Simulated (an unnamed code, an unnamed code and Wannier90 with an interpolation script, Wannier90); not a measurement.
# MgF2 (Sellaite): quasiparticle bands by Wannier interpolation, part 2 of 3

G0W0 gives levels on a mesh alone; what do the bands of MgF2 (Sellaite) look like between the points?

unnamed code; PBE, Wannier functions and G0W0, plane waves, PAW. Known limits of the many-body steps: not at the basis limit.

So far. Step 2 (PBE bands): The gap is direct, at Γ.

## 4. Wannier functions by Wannier90 (F:2p Mg:3s) on 8×8×12

Localised functions give a small Hamiltonian that interpolates between mesh points at no cost.

This step: maximally localised Wannier functions from the overlaps of PBE states (plane waves, PAW).

w.win

```
num_iter = 1200
conv_tol = 1.0e-8
conv_window = 5
dis_num_iter = 4000
dis_conv_tol = 1.0e-8
dis_mix_ratio = 0.7
write_hr = true
use_ws_distance = false
num_print_cycles = 50
! dft wannier90 interface
! projections by site (counted from 0) and shell: 2 2P, 3 2P, 4 2P, 5 2P, 0 3S, 1 3S
! states of the run's bands (counted from 1): 1-32
num_bands = 32
num_wann  = 14
dis_win_min = -1.77
dis_win_max = 18.93
dis_froz_min = -1.77
dis_froz_max = 11.97
guiding_centres = true

begin unit_cell_cart
Ang
                    4.625                      0.0                      0.0
                      0.0                    4.625                      0.0
                      0.0                      0.0                    3.052
end unit_cell_cart

begin atoms_frac
Mg                       0.0                      0.0                      0.0
Mg                       0.5                      0.5                      0.5
F                      0.303                    0.303                      0.0
F                      0.197                    0.803                      0.5
F                      0.697                    0.697                      0.0
F                      0.803                    0.197                      0.5
end atoms_frac

mp_grid = 8 8 12

[... the mesh's points ...]
```

The run is started by

```sh
> OMP_NUM_THREADS=1 mpirun -n 8 wannier90.x w > wannier90.x.log
```

The log of the run:

```text
TEM
                                    ------

                              Lattice Vectors (Ang)
                    a_1     4.625000   0.000000   0.000000
                    a_2     0.000000   4.625000   0.000000
                    a_3     0.000000   0.000000   3.052000

                   Unit Cell Volume:      65.28419  (Ang^3)

                        Reciprocal-Space Vectors (Ang^-1)
                    b_1     1.358527   0.000000   0.000000
                    b_2     0.000000   1.358527   0.000000
                    b_3     0.000000   0.000000   2.058711

 *----------------------------------------------------------------------------*
 |   Site       Fractional Coordinate          Cartesian Coordinate (Ang)     |
 +----------------------------------------------------------------------------+
 | mg   1   0.00000   0.00000   0.00000   |    0.00000   0.00000   0.00000    |
 | mg   2   0.50000   0.50000   0.50000   |    2.31250   2.31250   1.52600    |
 | f    1   0.30300   0.30300   0.00000   |    1.40138   1.40138   0.00000    |
 | f    2   0.19700   0.80300   0.50000   |    0.91113   3.71388   1.52600    |
 | f    3   0.69700   0.69700   0.00000   |    3.22362   3.22362   0.00000    |
 | f    4   0.80300   0.19700   0.50000   |    3.71388   0.91113   1.52600    |
 *----------------------------------------------------------------------------*
                                ------------
                                K-POINT GRID
                                ------------

             Grid size =  8 x  8 x 12      Total points =  768

 *---------------------------------- MAIN ------------------------------------*
 |  Number of Wannier Functions               :                14             |
 |  Number of Objective Wannier Functions     :                14             |
 |  Number of input Bloch states              :                32             |
 |  Output verbosity (1=low, 5=high)          :                 1             |
 |  Timing Level (1=low, 5=high)              :                 1             |
 |  Optimisation (0=memory, 3=speed)          :                 3             |
 |  Length Unit                               :               Ang             |
 |  Post-processing setup (write *.nnkp)      :                 F             |
 |  Using Gamma-only branch of algorithms     :                 F             |
 *----------------------------------------------------------------------------*
 *------------------------------- WANNIERISE ---------------------------------*
 |  Total number of iterations                :              1200             |
 |  Number of CG steps before reset           :                 5             |
 |  Trial step length for line search         :             2.000             |
 |  Convergence tolerence                     :         0.100E-07             |
 |  Convergence window                        :                 5             |
 |  Iterations between writing output         :                50             |
 |  Iterations between backing up to disk     :               100             |
 |  Write r^2_nm to file                      :                 F             |
 |  Write xyz WF centres to file              :                 F             |
 |  Write on-site energies <0n|H|0n> to file  :                 F             |
 |  Use guiding centre to control phases      :                 T             |
 |  Use phases for initial projections        :                 F             |
 |  Iterations before starting guiding centres:                 0             |
 |  Iterations between using guiding centres  :                 1             |
 *----------------------------------------------------------------------------*
 *------------------------------- DISENTANGLE --------------------------------*
 |  Using band disentanglement                :                 T             |
 |  Total number of iterations                :              4000             |
 |  Mixing ratio                              :             0.700             |
 |  Convergence tolerence                     :         1.000E-08             |
 |  Convergence window                        :                 3             |
 *----------------------------------------------------------------------------*
 *-------------------------------- PLOTTING ----------------------------------*
 |  Plotting Hamiltonian in WF basis          :                 T             |
 *----------------------------------------------------------------------------*

 *---------------------------------- K-MESH ----------------------------------*
 +----------------------------------------------------------------------------+
 |                    Distance to Nearest-Neighbour Shells                    |
 |                    ------------------------------------                    |
 |          Shell             Distance (Ang^-1)          Multiplicity         |
 |          -----             -----------------          ------------         |
 |             1                   0.169816                      4            |
 |             2                   0.171559                      2            |
 |             3                   0.240156                      4            |
 |             4                   0.241392                      8            |
[...]
|                   Inner:   -1.77000  to   11.97000  (eV)                   |
 +----------------------------------------------------------------------------+
   Number of target bands to extract:   14

                   Unitarised projection of Wannier functions
                   ------------------------------------------
   A_mn = <psi_m|g_n> --> S = A.A^+ --> U = S^-1/2.A
   In dis_project... done
   Using an inner window (linner = T)
   In dis_proj_froz... done

                   Extraction of optimally-connected subspace
                   ------------------------------------------
 +---------------------------------------------------------------------+<-- DIS
 |  Iter     Omega_I(i-1)      Omega_I(i)      Delta (frac.)           |<-- DIS
 +---------------------------------------------------------------------+<-- DIS
       1      14.21669157      13.92442708       2.099E-02              <-- DIS
       2      13.96019592      13.81721880       1.035E-02              <-- DIS
       3      13.84907795      13.75734701       6.668E-03              <-- DIS
      50      13.50647143      13.50548708       7.288E-05              <-- DIS
     100      13.49141721      13.49128769       9.601E-06              <-- DIS
     150      13.48971189      13.48968897       1.699E-06              <-- DIS
     200      13.48950834      13.48950297       3.981E-07              <-- DIS
     250      13.48948284      13.48948129       1.146E-07              <-- DIS
     300      13.48947926      13.48947876       3.665E-08              <-- DIS
     350      13.48947863      13.48947847       1.221E-08              <-- DIS

             <<<      Delta < 1.000E-08  over  3 iterations     >>>
             <<< Disentanglement convergence criteria satisfied >>>

        Final Omega_I    13.48947845 (Ang^2)

 +----------------------------------------------------------------------------+

 Writing checkpoint file w.chk... done

 *------------------------------- WANNIERISE ---------------------------------*
 +--------------------------------------------------------------------+<-- CONV
 | Iter  Delta Spread     RMS Gradient      Spread (Ang^2)      Time  |<-- CONV
 +--------------------------------------------------------------------+<-- CONV

 ------------------------------------------------------------------------------
 Initial State
  WF centre and spread    1  (  1.415782,  1.415782,  0.000000 )     0.58835109
  WF centre and spread    2  (  1.398577,  1.399422,  0.000000 )     0.59578332
  WF centre and spread    3  (  1.399422,  1.398577, -0.000000 )     0.59578332
  WF centre and spread    4  (  0.896718,  3.728282,  1.526000 )     0.58835109
  WF centre and spread    5  (  0.913923,  3.711922,  1.526000 )     0.59578332
  WF centre and spread    6  (  0.913078,  3.711077,  1.526000 )     0.59578332
  WF centre and spread    7  (  3.209218,  3.209218,  0.000000 )     0.58835109
  WF centre and spread    8  (  3.226423,  3.225578,  0.000000 )     0.59578332
  WF centre and spread    9  (  3.225578,  3.226423,  0.000000 )     0.59578332
  WF centre and spread   10  (  3.728282,  0.896718,  1.526000 )     0.58835109
[...]
Sum of centres and spreads ( 30.062500, 30.062500, 10.682000 )    14.08431428

      0     0.141E+02     0.0000000000       14.0843142815       5.21  <-- CONV
        O_D=      0.0009463 O_OD=      0.5938895 O_TOT=     14.0843143 <-- SPRD
 ------------------------------------------------------------------------------
 Cycle:      1
[...]
Sum of centres and spreads ( 30.062500, 30.062500, 10.682000 )    14.04732869

      1    -0.370E-01     0.1022096816       14.0473286909       5.24  <-- CONV
        O_D=      0.0009903 O_OD=      0.5568599 O_TOT=     14.0473287 <-- SPRD
 Delta: O_D=  0.4397293E-04 O_OD= -0.3702956E-01 O_TOT= -0.3698559E-01 <-- DLTA
 ------------------------------------------------------------------------------
 Cycle:     50
[...]
Sum of centres and spreads ( 30.062500, 30.062500, 10.682000 )    13.94724143

     50    -0.429E-06     0.0005024601       13.9472414250       6.38  <-- CONV
        O_D=      0.0006070 O_OD=      0.4571560 O_TOT=     13.9472414 <-- SPRD
 Delta: O_D= -0.5312269E-07 O_OD= -0.3762542E-06 O_TOT= -0.4293769E-06 <-- DLTA
 ------------------------------------------------------------------------------

             <<<     Delta < 1.000E-08  over  5 iterations     >>>
             <<< Wannierisation convergence criteria satisfied >>>

 Final State
[...]
WF centre and spread   10  (  3.724549,  0.900451,  1.526000 )     0.55890721
  WF centre and spread   11  (  3.712308,  0.912097,  1.526000 )     0.56775270
  WF centre and spread   12  (  3.712903,  0.912692,  1.526000 )     0.56775270
  WF centre and spread   13  ( -0.000000,  0.000000,  0.000000 )     3.58479478
  WF centre and spread   14  (  2.312500,  2.312500,  1.526000 )     3.58479478
  Sum of centres and spreads ( 30.062500, 30.062500, 10.682000 )    13.94723998

         Spreads (Ang^2)       Omega I      =    13.489478453
        ================       Omega D      =     0.000606188
                               Omega OD     =     0.457155337
    Final Spread (Ang^2)       Omega Total  =    13.947239978
 ------------------------------------------------------------------------------

 Writing checkpoint file w.chk... done

 *---------------------------------------------------------------------------*
 |                               PLOTTING                                    |
 *---------------------------------------------------------------------------*

 All done: wannier90 exiting
```

This step gave:

```
gauge-invariant spread     : 13.49 Å²
diagonal spread            : 6.06e-4 Å²
off-diagonal spread        : 0.4572 Å²
total spread               : 13.95 Å²
disentanglement steps      : 362
r.m.s. interpolation error : 0.003771 eV
r.m.s. error near the gap  : 0.004648 eV
```

Near the gap the model misses directly solved bands by 4.6 meV r.m.s. and by 119 meV at most in the window tested. This tests the starting bands, not the corrections carried with them.

Wannier functions, by row:

```
function  x (Å)  y (Å)  z (Å)  spread (Å²)  nearest atom  distance (Å)
       1  1.412  1.412      0        0.559            F3         0.015
       2    1.4    1.4      0        0.568            F3         0.002
       3    1.4    1.4      0        0.568            F3         0.002
       4    0.9  3.725  1.526        0.559            F4         0.015
       5  0.913  3.713  1.526        0.568            F4         0.002
       6  0.912  3.712  1.526        0.568            F4         0.002
       7  3.213  3.213      0        0.559            F5         0.015
       8  3.225  3.225      0        0.568            F5         0.002
       9  3.225  3.225      0        0.568            F5         0.002
      10  3.725    0.9  1.526        0.559            F6         0.015
      11  3.712  0.912  1.526        0.568            F6         0.002
      12  3.713  0.913  1.526        0.568            F6         0.002
      13      0      0      0        3.585           Mg1             0
      14  2.312  2.312  1.526        3.585           Mg2             0
```

Frozen up to 9.53 eV; above it the model need not follow the bands. The electronic bands at the labelled points (eV, zero at the valence-band top):

```
    point  band 21  band 22  band 23  band 24  band 25  band 26
        Γ    -0.72    -0.32    -0.32     0.00     7.13    14.52
  halfway    -0.82    -0.80    -0.36    -0.15     7.88    12.64
        X    -0.97    -0.97    -0.38    -0.38     9.79     9.79
  halfway    -1.06    -1.06    -0.51    -0.51    10.37    10.37
        M    -0.94    -0.94    -0.77    -0.77    11.25    11.25
  halfway    -1.06    -0.88    -0.49    -0.27     8.52    11.92
        Γ    -0.72    -0.32    -0.32     0.00     7.13    14.52
  halfway    -1.60    -0.52    -0.52    -0.30     8.77    14.79
        Z    -1.15    -1.15    -0.85    -0.85    12.57    12.57
  halfway    -0.94    -0.94    -0.76    -0.76    13.22    13.22
        R    -0.73    -0.73    -0.66    -0.66    13.74    13.74
  halfway    -0.71    -0.71    -0.57    -0.57    13.92    13.92
        A    -0.61    -0.61    -0.48    -0.48    14.13    14.13
  halfway    -0.87    -0.76    -0.70    -0.69    13.40    13.68
        Z    -1.15    -1.15    -0.85    -0.85    12.57    12.57
jump to X    -0.97    -0.97    -0.38    -0.38     9.79     9.79
  halfway    -0.92    -0.92    -0.47    -0.47    11.30    11.30
        R    -0.73    -0.73    -0.66    -0.66    13.74    13.74
jump to M    -0.94    -0.94    -0.77    -0.77    11.25    11.25
  halfway    -0.69    -0.69    -0.62    -0.62    12.28    12.28
        A    -0.61    -0.61    -0.48    -0.48    14.13    14.13
```

The same for Kohn-Sham, solved directly:

```
point  band 21  band 22  band 23  band 24  band 25  band 26
    Γ    -0.72    -0.32    -0.32     0.00     7.13    12.29
    X    -0.97    -0.97    -0.38    -0.38     9.54     9.54
    M    -0.94    -0.94    -0.77    -0.77    11.25    11.25
    Γ    -0.72    -0.32    -0.32     0.00     7.13    12.29
    Z    -1.15    -1.15    -0.85    -0.85    11.87    11.87
    R    -0.73    -0.73    -0.66    -0.66    12.78    12.78
    A    -0.61    -0.61    -0.48    -0.48    13.35    13.35
    Z    -1.15    -1.15    -0.85    -0.85    11.87    11.87
    X    -0.97    -0.97    -0.38    -0.38     9.54     9.54
    R    -0.73    -0.73    -0.66    -0.66    12.78    12.78
    M    -0.94    -0.94    -0.77    -0.77    11.25    11.25
    A    -0.61    -0.61    -0.48    -0.48    13.35    13.35
```

[end of part 2 of 3]

[Paths, hosts, dates, memory and timing lines, banners, echoed tables and standing remarks are left out of the program output.]

[Logs are printed without paths, hosts, clocks, repeated set-up lines and the standing remarks that a program may print on its own settings, such as how far it seeks lower states.]

[Runs of the session that timed out or met a known fault of the program may be left out.]

[Hosts, paths, dates, database ids (printed as entryN), source tags and the programs' standing remarks are cut or masked in the printed files.]
